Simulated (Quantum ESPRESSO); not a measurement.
# Angle-resolved view of monolayer Al2ZnS4, part 2 of 9

Aim: the bands that angle-resolved photoemission would see on monolayer Al2ZnS4, and the vacuum level.

Quantum ESPRESSO 7.5; DFT, PBEsol, plane waves, ultrasoft GBRV pseudopotentials, scalar-relativistic.

So far, gap on the k-mesh (eV): step 2 (the crystal that the slab is cut from) 0.386.

## (3) Relaxation

System of this step: Al2ZnS4. The cell holds 7 atoms: 4 S, 2 Al and 1 Zn. Its edges and angles: a = 3.696 Å, b = 3.696 Å, c = 23.984 Å, α = 90.0°, β = 90.0°, γ = 120.0°. It derives from Al2ZnS4. How the cell was made: sheets cut from a layered crystal; 1 sheet. Regions: L1, 1 atom (1 S); L2, 1 atom (1 Al); L3, 1 atom (1 S); in, 2 atoms (1 Al and 1 S); rest, 2 atoms (1 Zn and 1 S). Vacuum lies along c.

Levels and vacuum steps follow bond lengths, so the atoms are relaxed first. A dipole correction cancels the field between unlike faces. A dispersion term is on.

The input, relax.in:

```
&control
  calculation = 'relax'
  prefix = 'pes'
  outdir = './tmp'
  pseudo_dir = './pp'
  tprnfor = .true.
  nstep = 45
  forc_conv_thr = 0.00117
  tefield = .true.
  dipfield = .true.
/
&system
  ibrav = 0
  nat = 7
  ntyp = 3
  ecutwfc = 40.0
  ecutrho = 200.0
  occupations = 'smearing'
  nbnd = 33
  smearing = 'fd'
  degauss = 0.00147
  vdw_corr = 'dft-d3'
  dftd3_version = 4
  edir = 3
  emaxpos = 0.98
  eopreg = 0.04
  eamp = 0.0
/
&electrons
  conv_thr = 4.2e-08
  mixing_beta = 0.3
  electron_maxstep = 120
  mixing_mode = 'local-TF'
/
&ions
/
ATOMIC_SPECIES
S 32.0600 s_pbesol_v1.4.uspp.F.UPF
Al 26.9815 al_pbesol_v1.uspp.F.UPF
Zn 65.3800 zn_pbesol_v1.uspp.F.UPF
CELL_PARAMETERS angstrom
 3.696130227 0.000000000 0.000000000
 -1.848065114 3.200942672 0.000000000
 0.000000000 0.000000000 23.983768179
ATOMIC_POSITIONS crystal
S 0.000000000 0.000000000 0.687288505
Al 0.333333333 0.666666667 0.650726806
S 0.333333333 0.666666667 0.556382040
Al 0.666666667 0.333333333 0.498021291
S 0.000000000 0.000000000 0.450509445
Zn 0.000000000 0.000000000 0.343152943
S 0.666666667 0.333333333 0.312711495
K_POINTS automatic
6 6 1 0 0 0
```

On the command line:

```console
> OMP_NUM_THREADS=1 mpirun -n 4 pw.x -nk 4 -in relax.in > relax.out
```

The program printed:

```text
[banner, memory and clock lines left out]
Program PWSCF v.7.5 starts

          URL

     Presently no symmetry can be used with electric field

     G-vector sticks info

     bravais-lattice index     =            0
     lattice parameter (alat)  =       6.9847  a.u.
     unit-cell volume          =    1914.8695 (a.u.)^3
     number of atoms/cell      =            7
     number of atomic types    =            3
     number of electrons       =        50.00
     number of Kohn-Sham states=           33
     kinetic-energy cutoff     =      40.0000  Ry
     charge density cutoff     =     200.0000  Ry
     scf convergence threshold =      4.2E-08
     mixing beta               =       0.3000
     number of iterations used =            8  local-TF  mixing
     energy convergence thresh.=      1.0E-04
     force convergence thresh. =      1.2E-03
     Exchange-correlation= SLA  PW   PSX  PSC
                           (   1   4  10   8   0   0   0)
     nstep                     =           45

     celldm(1)=   6.984674  celldm(2)=   0.000000  celldm(3)=   0.000000
     celldm(4)=   0.000000  celldm(5)=   0.000000  celldm(6)=   0.000000

     crystal axes: (cart. coord. in units of alat)
               a(1) = (   1.000000   0.000000   0.000000 )
               a(2) = (  -0.500000   0.866025   0.000000 )
               a(3) = (   0.000000   0.000000   6.488886 )

     reciprocal axes: (cart. coord. in units 2 pi/alat)
               b(1) = (  1.000000  0.577350 -0.000000 )
               b(2) = (  0.000000  1.154701  0.000000 )
               b(3) = (  0.000000 -0.000000  0.154110 )

     PseudoPot. # 1 for S  read from file:
     ./pp/s_pbesol_v1.4.uspp.F.UPF
     Pseudo is Ultrasoft + core correction, Zval =  6.0
     Generated by new atomic code, or converted to UPF format
     Using radial grid of  907 points,  6 beta functions with:
                l(1) =   0
                l(2) =   0
                l(3) =   1
                l(4) =   1
                l(5) =   2
                l(6) =   2
     Q(r) pseudized with  8 coefficients,  rinner =    1.300   1.300   1.300
                                                       1.300   1.300

     PseudoPot. # 2 for Al read from file:
     ./pp/al_pbesol_v1.uspp.F.UPF
     Pseudo is Ultrasoft + core correction, Zval =  3.0
     Generated by new atomic code, or converted to UPF format
     Using radial grid of  893 points,  3 beta functions with:
                l(1) =   0
                l(2) =   1
                l(3) =   2
     Q(r) pseudized with  8 coefficients,  rinner =    0.900   0.900   0.900
                                                       0.900   0.900

     PseudoPot. # 3 for Zn read from file:
     ./pp/zn_pbesol_v1.uspp.F.UPF
     Pseudo is Ultrasoft, Zval = 20.0
     Generated by new atomic code, or converted to UPF format
     Using radial grid of  943 points,  6 beta functions with:
                l(1) =   0
                l(2) =   0
                l(3) =   1
                l(4) =   1
                l(5) =   2
                l(6) =   2
     Q(r) pseudized with  8 coefficients,  rinner =    1.100   1.100   1.100
                                                       1.100   1.100

     atomic species   valence    mass     pseudopotential
     S                 6.00    32.06000     S ( 1.00)
     Al                3.00    26.98150     Al( 1.00)
     Zn               20.00    65.38000     Zn( 1.00)

     No symmetry found

   Cartesian axes

     site n.     atom                  positions (alat units)
         1        S      tau(   1) = (   0.0000000   0.0000000   4.4597369  )
         2        Al     tau(   2) = (  -0.0000000   0.5773503   4.2224921  )
         3        S      tau(   3) = (  -0.0000000   0.5773503   3.6102997  )
         4        Al     tau(   4) = (   0.5000000   0.2886751   3.2316034  )
         5        S      tau(   5) = (   0.0000000   0.0000000   2.9233045  )
         6        Zn     tau(   6) = (   0.0000000   0.0000000   2.2266804  )
         7        S      tau(   7) = (   0.5000000   0.2886751   2.0291493  )

     DFT-D3 Dispersion Correction (3-body terms):
       Reference C6 values for interpolation:

         atom   Coordination number   C6
         Al         0.000          1081.08
         Al         0.965           875.51
         Al         1.931           513.50
         Al         2.915           307.19
         S          0.000           268.01
         S          0.995           261.99
         S          1.990           251.62
         Zn         0.000           681.04
         Zn         1.942           306.91

       Values used:

         atom   Coordination number  R0_AB[au]  C6      C8
         S          3.083            3.128    251.62  12327.26
         Al         4.304            3.789    307.19  29441.30
         S          3.947            3.128    251.62  12327.25
         Al         5.877            3.789    307.19  29441.29
         S          3.974            3.128    251.62  12327.25
         Zn         4.007            3.053    306.91  23930.67
         S          3.076            3.128    251.62  12327.26

         Molecular C6 ( Ry / a.u.^6 ) =     13391.37

     number of k points=    20  Fermi-Dirac smearing, width (Ry)=  0.0015
                       cart. coord. in units 2pi/alat
        k(    1) = (   0.0000000   0.0000000   0.0000000), wk =   0.0555556
        k(    2) = (   0.0000000   0.1924501   0.0000000), wk =   0.1111111
        k(    3) = (   0.0000000   0.3849002   0.0000000), wk =   0.1111111
        k(    4) = (   0.0000000  -0.5773503   0.0000000), wk =   0.0555556
        k(    5) = (   0.1666667   0.0962250   0.0000000), wk =   0.1111111
        k(    6) = (   0.1666667   0.2886751   0.0000000), wk =   0.1111111
        k(    7) = (   0.1666667   0.4811252   0.0000000), wk =   0.1111111
        k(    8) = (   0.1666667  -0.4811252   0.0000000), wk =   0.1111111
        k(    9) = (   0.1666667  -0.2886751   0.0000000), wk =   0.1111111
        k(   10) = (   0.1666667  -0.0962250   0.0000000), wk =   0.1111111
        k(   11) = (   0.3333333   0.1924501   0.0000000), wk =   0.1111111
        k(   12) = (   0.3333333   0.3849002   0.0000000), wk =   0.1111111
        k(   13) = (   0.3333333   0.5773503   0.0000000), wk =   0.1111111
        k(   14) = (   0.3333333  -0.3849002   0.0000000), wk =   0.1111111
        k(   15) = (   0.3333333  -0.1924501   0.0000000), wk =   0.1111111
        k(   16) = (   0.3333333   0.0000000   0.0000000), wk =   0.1111111
[...]
Forces acting on atoms (cartesian axes, Ry/au):

     atom    1 type  1   force =     0.00000004    0.00000001    0.00144018
     atom    2 type  2   force =    -0.00000002    0.00000005   -0.00101429
     atom    3 type  1   force =    -0.00000001    0.00000004   -0.00256466
     atom    4 type  2   force =    -0.00000000    0.00000002   -0.00383508
     atom    5 type  1   force =     0.00000002    0.00000003    0.00356247
     atom    6 type  3   force =     0.00000058    0.00000002    0.00270556
     atom    7 type  1   force =    -0.00000061   -0.00000016   -0.00029418

     Total force =     0.006670     Total SCF correction =     0.000103
     Energy error            =      5.8E-05 Ry
     Gradient error          =      3.8E-03 Ry/Bohr

     number of scf cycles    =  12
     number of bfgs steps    =  11

     energy             old  =    -571.1628182311 Ry
     energy             new  =    -571.1628766041 Ry

     CASE: energy            _new < energy            _old

     new trust radius        =       0.0282946755 bohr
     new conv_thr            =       0.0000000004 Ry

ATOMIC_POSITIONS (crystal)
S                0.0000000085        0.0000001990        0.6849961902
Al               0.3333333365        0.6666668518        0.6474767252
S                0.3333333182        0.6666667822        0.5559696484
Al               0.6666666941        0.3333335800        0.4974300929
S                0.0000000157        0.0000002219        0.4518749578
Zn              -0.0000001716       -0.0000005967        0.3427190178
S                0.6666667985        0.3333329618        0.3183258927

     XML data file
     NEW-OLD atomic charge density approx. for the potential

[...]
per-process dynamical memory:   116.8 Mb

     Self-consistent Calculation

[...]
Threshold (ethr) on eigenvalues was too large:
     Diagonalizing with lowered threshold

[...]
total energy              =    -571.16295729 Ry
     estimated scf accuracy    <       0.00000246 Ry

     iteration #  6     ecut=    40.00 Ry     beta= 0.30
     Davidson diagonalization with overlap
     ethr =  4.93E-09,  avg # of iterations =  2.0

     negative rho (up, down):  4.314E-04 0.000E+00

     Adding external electric field

     Computed dipole along edir(3) :
        Dipole                0.3955 Ry au,          1.0053 Debye
        Dipole field          0.0026 Ry au,

        Potential amp.       -0.2259 Ry
        Total length         43.5098 bohr

     total energy              =    -571.16295755 Ry
     estimated scf accuracy    <       0.00000047 Ry

     iteration #  7     ecut=    40.00 Ry     beta= 0.30
     Davidson diagonalization with overlap
     ethr =  9.41E-10,  avg # of iterations =  2.2

     negative rho (up, down):  4.258E-04 0.000E+00

     Adding external electric field

     Computed dipole along edir(3) :
        Dipole                0.3957 Ry au,          1.0058 Debye
        Dipole field          0.0026 Ry au,

        Potential amp.       -0.2260 Ry
        Total length         43.5098 bohr

     total energy              =    -571.16295751 Ry
     estimated scf accuracy    <       0.00000026 Ry

     iteration #  8     ecut=    40.00 Ry     beta= 0.30
     Davidson diagonalization with overlap
     ethr =  5.29E-10,  avg # of iterations =  2.0

     negative rho (up, down):  4.234E-04 0.000E+00

     Adding external electric field

     Computed dipole along edir(3) :
        Dipole                0.3959 Ry au,          1.0063 Debye
        Dipole field          0.0026 Ry au,

        Potential amp.       -0.2261 Ry
        Total length         43.5098 bohr

     total energy              =    -571.16295753 Ry
     estimated scf accuracy    <       0.00000008 Ry

     iteration #  9     ecut=    40.00 Ry     beta= 0.30
     Davidson diagonalization with overlap
     ethr =  1.64E-10,  avg # of iterations =  2.1

     negative rho (up, down):  4.169E-04 0.000E+00

     Adding external electric field

     Computed dipole along edir(3) :
        Dipole                0.3959 Ry au,          1.0062 Debye
        Dipole field          0.0026 Ry au,

        Potential amp.       -0.2261 Ry
        Total length         43.5098 bohr

     total energy              =    -571.16295756 Ry
     estimated scf accuracy    <       0.00000002 Ry

     iteration # 10     ecut=    40.00 Ry     beta= 0.30
     Davidson diagonalization with overlap
     ethr =  4.72E-11,  avg # of iterations =  3.3

     negative rho (up, down):  4.140E-04 0.000E+00

     Adding external electric field

     Computed dipole along edir(3) :
        Dipole                0.3958 Ry au,          1.0061 Debye
        Dipole field          0.0026 Ry au,

        Potential amp.       -0.2261 Ry
        Total length         43.5098 bohr

     total energy              =    -571.16295756 Ry
     estimated scf accuracy    <          6.4E-09 Ry

     iteration # 11     ecut=    40.00 Ry     beta= 0.30
     Davidson diagonalization with overlap
     ethr =  1.28E-11,  avg # of iterations =  2.7

     negative rho (up, down):  4.120E-04 0.000E+00

     Adding external electric field

     Computed dipole along edir(3) :
        Dipole                0.3958 Ry au,          1.0061 Debye
        Dipole field          0.0026 Ry au,

        Potential amp.       -0.2261 Ry
        Total length         43.5098 bohr

     total energy              =    -571.16295757 Ry
     estimated scf accuracy    <          2.8E-09 Ry

     iteration # 12     ecut=    40.00 Ry     beta= 0.30
     Davidson diagonalization with overlap
     ethr =  5.52E-12,  avg # of iterations =  2.0

     negative rho (up, down):  4.065E-04 0.000E+00

     Adding external electric field

     Computed dipole along edir(3) :
        Dipole                0.3958 Ry au,          1.0061 Debye
        Dipole field          0.0026 Ry au,

        Potential amp.       -0.2260 Ry
        Total length         43.5098 bohr

     total energy              =    -571.16295758 Ry
     estimated scf accuracy    <          8.9E-10 Ry

     iteration # 13     ecut=    40.00 Ry     beta= 0.30
     Davidson diagonalization with overlap
     ethr =  1.79E-12,  avg # of iterations =  2.3

     negative rho (up, down):  4.038E-04 0.000E+00

     Adding external electric field

     Computed dipole along edir(3) :
        Dipole                0.3958 Ry au,          1.0061 Debye
        Dipole field          0.0026 Ry au,

        Potential amp.       -0.2261 Ry
        Total length         43.5098 bohr

     End of self-consistent calculation

          k = 0.0000 0.0000 0.0000 (  8113 PWs)   bands (ev):

[...]
4.6343

          k = 0.0000 0.1925 0.0000 (  8104 PWs)   bands (ev):

[...]
5.1896

          k = 0.0000 0.3849 0.0000 (  8184 PWs)   bands (ev):

[...]
5.4494

          k = 0.0000-0.5774 0.0000 (  8200 PWs)   bands (ev):

[...]
5.9706

          k = 0.1667 0.0962 0.0000 (  8104 PWs)   bands (ev):

[...]
5.1896

          k = 0.1667 0.2887 0.0000 (  8189 PWs)   bands (ev):

[...]
-4.5335  -4.2781  -3.7562  -2.7789  -2.4497  -2.2445  -1.5826  -0.5133
    -0.0259   2.3857   2.9329   3.0513   3.5696   4.5756   4.8260   5.2211
     5.3493

          k = 0.1667 0.4811 0.0000 (  8205 PWs)   bands (ev):

  -123.8509 -78.1961 -78.1665 -78.1664 -14.0521 -13.3560 -12.4672 -10.9133
    -7.5203  -6.6259  -5.5505  -5.5029  -5.4524  -5.3256  -5.2246  -5.1358
    -4.9634  -4.6030  -4.0201  -3.6111  -3.1729  -2.6044  -1.8437  -1.3079
     0.1190   1.7742   2.6036   2.9954   4.0210   4.6021   5.3490   5.7862
     6.1107

          k = 0.1667-0.4811 0.0000 (  8205 PWs)   bands (ev):

  -123.8509 -78.1961 -78.1665 -78.1664 -14.0521 -13.3560 -12.4672 -10.9133
    -7.5203  -6.6259  -5.5505  -5.5029  -5.4524  -5.3256  -5.2246  -5.13
[key lines of the parts left out:]
the Fermi energy is     0.8501 ev
convergence has been achieved in  13 iterations
```

The job ended after 11 min (4 MPI ranks of Arm Neoverse V2, shared host).

The steps of the relaxation:

```csv
step,energy less that of the first step (eV),largest force (eV/Å)
1,0.0000,0.6901
2,-0.0180,0.4538
3,-0.0335,0.3600
4,-0.0462,0.2602
5,-0.0508,0.2619
6,-0.0552,0.1368
7,-0.0574,0.0779
8,-0.0580,0.0872
9,-0.0587,0.0938
10,-0.0596,0.0946
11,-0.0603,0.1001
12,-0.0611,0.0986
13,-0.0622,0.0995
14,-0.0633,0.1037
15,-0.0636,0.0646
16,-0.0638,0.0304
17,-0.0639,0.0260
```

The atoms that moved most (Å):

```csv
atom,dx,dy,dz,length
S7,0.000,0.000,0.151,0.151
Al2,0.000,0.000,-0.090,0.090
S1,0.000,0.000,-0.062,0.062
S5,0.000,0.000,0.037,0.037
S3,0.000,0.000,-0.026,0.026
Al4,0.000,0.000,-0.025,0.025
Zn6,0.000,0.000,0.015,0.015
```

Numbers from this step:

- free energy: -7771.0696 eV
- Fermi energy: 0.8352 eV

The relaxation ends 9.1 meV an atom lower, with a largest force of 0.026 eV/Å.

(Part 2 of 9 ends here.)

[Logs are printed without paths, hosts, clocks, repeated set-up lines and the standing remarks that a program may print on its own settings, such as how far it seeks lower states.]

[Hosts, paths, dates, database ids (printed as entryN), source tags and the programs' standing remarks are cut or masked in the printed files.]

[Maps of the electrostatic potential energy from the unnamed code leave out the sawtooth potential of an applied field or a dipole correction, so their vacuum need not be flat; work functions include it.]
